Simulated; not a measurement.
# What CeAg (Pm-3m) distorts into, part 3 of 3

Which phase does CeAg (Pm-3m) fall into along its unstable mode, and how much energy does it gain?

DFT PBEsol, scalar-relativistic, plane waves, PAW.

So far. Step 4 (The mode frozen in, largest atomic shift 0.45 Å): The run ends at a pressure of -3.51 GPa, with forces up to 0.16 eV/Å. Step 5 (Energy along the mode, all amplitudes (two of the runs …): The lowest of the steps tried is at 0.45 Å, 42.0 meV/atom below the parent; the bottom of the well need not coincide with a step.

In doubt: a part-filled 4f shell, where there is one, can sit in one of many states, so energies may not be the lowest and differences between runs may mislead; derivatives with an open 4f shell can jump between states, which bears on forces and vibrations.

## (7) The new phase in its own primitive cell

The relaxed structure is symmetrised, reduced to its primitive cell and relaxed tightly, as its phonons need.

input.yaml

```yaml
crystal:
  lattice:
    - [4.8026264891, 0.0, 0.0]
    - [0.0, 3.0920101501, 0.0]
    - [0.0, 0.0, 5.7043395692]
  atoms:
    - { symbol: Ce, position: [0.25, 0.5, 0.6455613478], spin: 0.29 }
    - { symbol: Ce, position: [0.75, 0.5, 0.3544386522], spin: 0.29 }
    - { symbol: Ag, position: [0.75, 0.0, 0.8655736657] }
    - { symbol: Ag, position: [0.25, 0.0, 0.1344263343] }
kpoints:
  mp_grid: { grid: [10, 14, 8] }
hamiltonian:
  xc: pbesol
scf:
  occupations: { method: gaussian, width: 0.15 }
output:
  forces: true
  stress: true
  eigenvalues: true
  populations: true
magnetization:
  spin_polarized: true
relax:
  adjacent_minimum: "off"
  f_tol: 0.001
  max_steps: 60
  cell: { stress_tol: 0.01 }
```

Started as:

```bash
$ dft run input.yaml --threads 8 --pin off --max-ram 14336MiB --backend cpu --events-out ev --progress --plain --runs-dir out
```

Numbers of over 12 decimals in the logs are rounded to 6 here.

Output:

```text
[...]
Crystal: 4 atoms, lattice volume = 84.708 Å³
Basis set: ecut = 420 eV, 1669 PW (Γ), exchange–correlation on 72×48×80 points (8 copies of the dense FFT grid, shifted against one another)
Bands: 50, of which v1, the nominal top of the filled ones, is band 31 counted from 1 (30 counted from 0)
Symmetry: 8 space group operations
[...]
- { symbol: Ce, position: [0.750000, 0.500000, 0.354828] }
    - { symbol: Ag, position: [0.750000, 0.0, 0.865949] }
    - { symbol: Ag, position: [0.250000, 0.0, 0.134051] }
--- Löwdin populations: 4 sites ---
  site symbol       q [e]    m [muB]
     0     Ce     12.4110     0.2610
     1     Ce     12.4110     0.2610
     2     Ag     18.4593     0.0002
     3     Ag     18.4593     0.0002
  spilling = 0.004185 (of n_electrons = 62.000000)
[key lines of the parts left out:]
SCF converged after 9 iterations
Magnetization: 0.5273 μB (31.2637 up, 30.7363 down)
Free energy (F): -28014.607030 eV
Fermi energy:    17.228826 eV
P = ⅓ Tr σ = 0.0002 GPa (0.002 kbar)
```

Elapsed: 2.2 min, on 8 threads of Arm Neoverse V2, shared host; peak memory 1.7 GiB.

Step by step:

| step | energy less that of the first step (eV) | largest force component (eV/Å) | pressure (GPa) | volume (Å³) |
| --- | --- | --- | --- | --- |
| 1 | 0.0000 | 0.0017 | -0.03 | 84.71 |
| 2 | 0.0000 | 0.0043 | 0.01 | 84.65 |
| 3 | -0.0001 | 0.0032 | 0.02 | 84.60 |
| 4 | 0.0000 | 0.0043 | -0.08 | 84.66 |
| 5 | -0.0001 | 0.0010 | 0.00 | 84.60 |
| 6 | -0.0001 | 0.0000 | 0.00 | 84.59 |
| 7* | -0.0001 | 0.0000 | 0.00 | 84.59 |

Relaxation steps marked * repeat the geometry before them on a plane-wave basis chosen anew for their cell, so energy and pressure can jump there. Relaxation step 4 was tried and not accepted.

Forces are held to the 8 operations that the run works with; a distortion that breaks them can't arise in this run.

| conventional cell, symmetrised | before | after | change |
| --- | --- | --- | --- |
| a (Å) | 4.803 | 4.805 | +0.0 % |
| b (Å) | 3.092 | 3.084 | -0.3 % |
| c (Å) | 5.704 | 5.710 | +0.1 % |
| volume (Å³/atom) | 21.18 | 21.15 | -0.1 % |

Final coordinates:

```xyz
4
Lattice="4.8046 0.0000 0.0000 0.0000 3.0835 0.0000 0.0000 0.0000 5.7096" Properties=species:S:1:pos:R:3 pbc="T T T"
Ce    1.2011    1.5418    3.6837
Ce    3.6034    1.5418    2.0259
Ag    3.6034    0.0000    4.9442
Ag    1.2011    0.0000    0.7654
```

This step gave:

| Item | Value |
| --- | --- |
| magnetization | 0.5273 μB |
| absolute magnetization | 0.5298 μB |
| site moments | 0.2188, 0.2188, 0.004153, 0.004153 μB |
| pressure | 2.24e-4 GPa |
| volume per atom | 21.15 Å³ |

The largest force component left is 0.034 meV/Å and the pressure is 0.000 GPa, within the tolerances set. The cell now holds 21.15 Å³/atom.

## (8) Modes of the new phase, k-mesh 10×14×8

A relaxed structure may still be a saddle point, so its zone-centre modes are computed. No field response is asked, since the mesh shows no gap.

input.yaml, the sections that differ from step 7:

```yaml
crystal:
  lattice:
    - [4.8045704293, 0.0, 0.0]
    - [0.0, 3.0835422313, 0.0]
    - [0.0, 0.0, 5.7096079325]
  atoms:
    - { symbol: Ce, position: [0.25, 0.5, 0.6451722758], spin: 0.24 }
    - { symbol: Ce, position: [0.75, 0.5, 0.3548277242], spin: 0.24 }
    - { symbol: Ag, position: [0.75, 0.0, 0.8659487824] }
    - { symbol: Ag, position: [0.25, 0.0, 0.1340512176] }
output:
  eigenvalues: true
  populations: true
phonons:
  method: dfpt
# kpoints, hamiltonian, scf, magnetization: as in step 7
# relax: removed
```

Output:

```text
[...]
zone centre: on kpoints.mp_grid the ground state, and the responses unless they are solved on pairs of k-points, stand on 240 of the mesh's 1120 k-points, reduced under 4 symmetry operations, with k and −k counted as one. Each operation leaves every solved displacement unchanged or reverses it
[...]
Crystal: 4 atoms, lattice volume = 84.588 Å³
Basis set: ecut = 420 eV, 1649 PW (Γ), exchange–correlation on 72×48×80 points (8 copies of the dense FFT grid, shifted against one another)
Bands: 50, of which v1, the nominal top of the filled ones, is band 31 counted from 1 (30 counted from 0)
Symmetry: 8 space group operations
[...]
k-points: 240 of 1120
[...]
Starting moments: Σ|m| = 0.48 μB on 2 of 4 sites
[...]
SCF 1 converged in 19 iterations: F = -28014.607030 eV  dr2 = 4.28e-9
[...]
k-points: 240 of 1120 (irreducible under 4 space group operations, time reversal used)
[...]
SCF iter   9: F=-28014.607030 eV  HF=-28014.607030 eV  |F-HF|=7.28e-12  |Δ(HF+E_count)|=    0.00e0  Δρ=1.60e-9 (↑1.60e-9 ↓1.11e-9)  dr2=3.45e-15  dr2_m=6.33e-16  M=0.527 μB ∫|m|=0.529 μB  ethr=1.00e-12  ⟨swp⟩=3.8  Hψ=83318  notcnv=0
SCF 2 converged in 9 iterations: F = -28014.607030 eV  dr2 = 3.45e-15
DFPT response loops at Γ: preconditioner auto → Kerker (q_TF=auto, 2.591 Å⁻¹) (partly filled bands, converged f_vac=0.004); β = 1.00, the filter's whole step (`scf.mixing.beta` (0.30) is not read by the response loops under this deck's `scf.mixing.preconditioner`; to damp them name `kerker` or `kerker_dos`, under which they read `scf.mixing.beta`, and type it under 1.00, their step now; both keys bind the ground state too); Broyden in place of MSR1
SCF converged after 9 iterations
Magnetization: 0.5273 μB (31.2637 up, 30.7363 down)
Absolute magnetization: 0.5298 μB (∫|ρ↑−ρ↓|, with the PAW one-centre terms)
[...]
Per-site moments (μB) at R_I (Å): [(0.218803, 1.203986), (0.218803, 1.203986), (0.00415314, 1.175024), (0.00415314, 1.175024)]
Free energy (F): -28014.607030 eV
[...]
Internal energy: -28014.502776 eV  (E = F + TS)
E sigma→0 (E₀):  -28014.554903 eV
Entropy (-TS):   -0.104254 eV (-26.064 meV/atom)
Fermi energy:    17.228825 eV
[...]
--- Band table (eV; the first three rows and the last of 480) ---
  k-point 0 ↑: bands = [... 27 lower, 14.7264, 16.1066, 16.4385, 17.4026, 17.4321, 17.4684, 17.4793, 17.5541, ... 15 higher]
  k-point 1 ↑: bands = [... 27 lower, 14.6991, 16.0806, 16.5218, 17.3842, 17.4363, 17.4469, 17.4730, 17.5534, ... 15 higher]
  k-point 2 ↑: bands = [... 27 lower, 14.6060, 15.9908, 16.7662, 17.0400, 17.4236, 17.4476, 17.4873, 17.5447, ... 15 higher]
  k-point 239 ↓: bands = [... 27 lower, 15.0239, 16.9681, 16.9681, 17.2259, 17.2259, 17.6499, 17.6499, 17.8553, ... 15 higher]
--- Phonons (Γ-DFPT): 6 representative perturbations + reference, on 240 of 1120 k-points (Σ response iterations 18) ---
  k mesh reduced under 4 symmetry operations, with k and −k counted as one. Each operation leaves every solved displacement unchanged or reverses it
  ASR residual: 9.778e-5 → 0.000e0 eV/Å²; symmetrization residual: 2.908e-5 eV/Å²
  ASR residual per site (eV/Å²): 5.58e-5 5.58e-5 9.78e-5 9.78e-5
  Γ frequencies (cm⁻¹): 0.00 0.00 0.00 59.60 78.94 94.68 101.96 105.02 128.60 136.11 140.27 156.95
  non-analytic LO–TO correction: not included (Born effective charges unavailable; polar crystals: no LO–TO splitting at Γ)
--- Löwdin populations: 4 sites ---
  site symbol       q [e]    m [muB]
     0     Ce     12.4110     0.2610
     1     Ce     12.4110     0.2610
     2     Ag     18.4593     0.0002
     3     Ag     18.4593     0.0002
  spilling = 0.004185 (of n_electrons = 62.000000)
```

Elapsed: 3.3 min, on 8 threads; peak memory 4.7 GiB.

Numbers from this step:

* sum-rule residual before enforcement: 9.78e-5 eV/Å²
* point group: mmm
* highest optical mode at the zone centre (no LO-TO term): 156.9 cm⁻¹
* lowest optical zone-centre mode: 59.6 cm⁻¹

Patterns of degenerate modes are one choice out of their space. The modes at Γ (shares of kinetic energy by element, %):

| mode | frequency (cm⁻¹) | symmetry | Ce % | Ag % |
| --- | --- | --- | --- | --- |
| 1 | 0.0 | acoustic | 56 | 44 |
| 2 | 0.0 | acoustic | 57 | 43 |
| 3 | 0.0 | acoustic | 57 | 43 |
| 4 | 59.6 | B2g | 84 | 16 |
| 5 | 78.9 | B3g | 6 | 94 |
| 6 | 94.7 | B3g | 94 | 6 |
| 7 | 102.0 | Ag | 64 | 36 |
| 8 | 105.0 | B2u | 44 | 56 |
| 9 | 128.6 | B3u | 44 | 56 |
| 10 | 136.1 | Ag | 36 | 64 |
| 11 | 140.3 | B1u | 44 | 56 |
| 12 | 156.9 | B2g | 16 | 84 |

Displacements in mode 4 (59.6 cm⁻¹), the largest set to 1:
```
Ce1  1.00  0.00  0.00
Ce2 -1.00  0.00  0.00
Ag3  0.50  0.00  0.00
Ag4 -0.50  0.00  0.00
```

Displacements in mode 9 (128.6 cm⁻¹), the largest set to 1:
```
Ce1 -0.77  0.00  0.00
Ce2 -0.77  0.00  0.00
Ag3  1.00  0.00  0.00
Ag4  1.00  0.00  0.00
```

Before it was imposed, the acoustic sum rule was missed by 9.8e-5 eV/Å². Small misses are needed for a sound result but don't prove that mesh and cutoff are converged. The lowest optical mode is real, 59.6 cm⁻¹.

## (9) Outcome

| Item | Value |
| --- | --- |
| unstable mode of the parent | q = (0, -0.5, -0.5), 51i cm⁻¹ |
| depth at the lowest point sampled | 42.0 meV/atom |
| largest atomic shift at that point | 0.45 Å |
| space group reached (within 0.01 Å) | Pmma |
| energy gained over the parent (first relaxation, on the mesh of the frozen mode) | 131 meV/atom |
| volume per atom, phase reached | 21.1 Å³ |
| lowest optical zone-centre mode, phase reached | 59.6 cm⁻¹ |
| highest optical mode at the zone centre (no LO-TO term), phase reached | 157 cm⁻¹ |

**Reading.** Along this mode the structure falls into Pmma, 131 meV/atom below the parent. At the parent's cell the well is 42.05 meV/atom deep on the steps tried, with its lowest point at a shift of 0.45 Å. Relaxing atoms and cell changes the gain by +89.21 meV/atom against the lowest step (energies at zero smearing). Most of the total comes from this relaxation. The new phase has no imaginary mode at the zone centre of its cell; other wavevectors were not checked. Of the 3 patterns followed to their end from this parent, this one reaches the lowest energy. Each path keeps the symmetry of its pattern, so a lower phase may lie along a pattern not tried. The ferromagnetic order comes from parallel starting moments and need not be the ground state. With no gap, or one that is small against the smearing, the frequencies hang on the k mesh and the smearing, most of all near Kohn anomalies. The 4f shell is treated without a U, so valence and screening may be off. Spin-orbit coupling is left out, which can matter for the heavy elements here.

[Logs are printed without paths, hosts, clocks, repeated set-up lines and the standing remarks that a program may print on its own settings, such as how far it seeks lower states.]

[Hosts, paths, dates, database ids (printed as entryN), source tags and the programs' standing remarks are cut or masked in the printed files.]
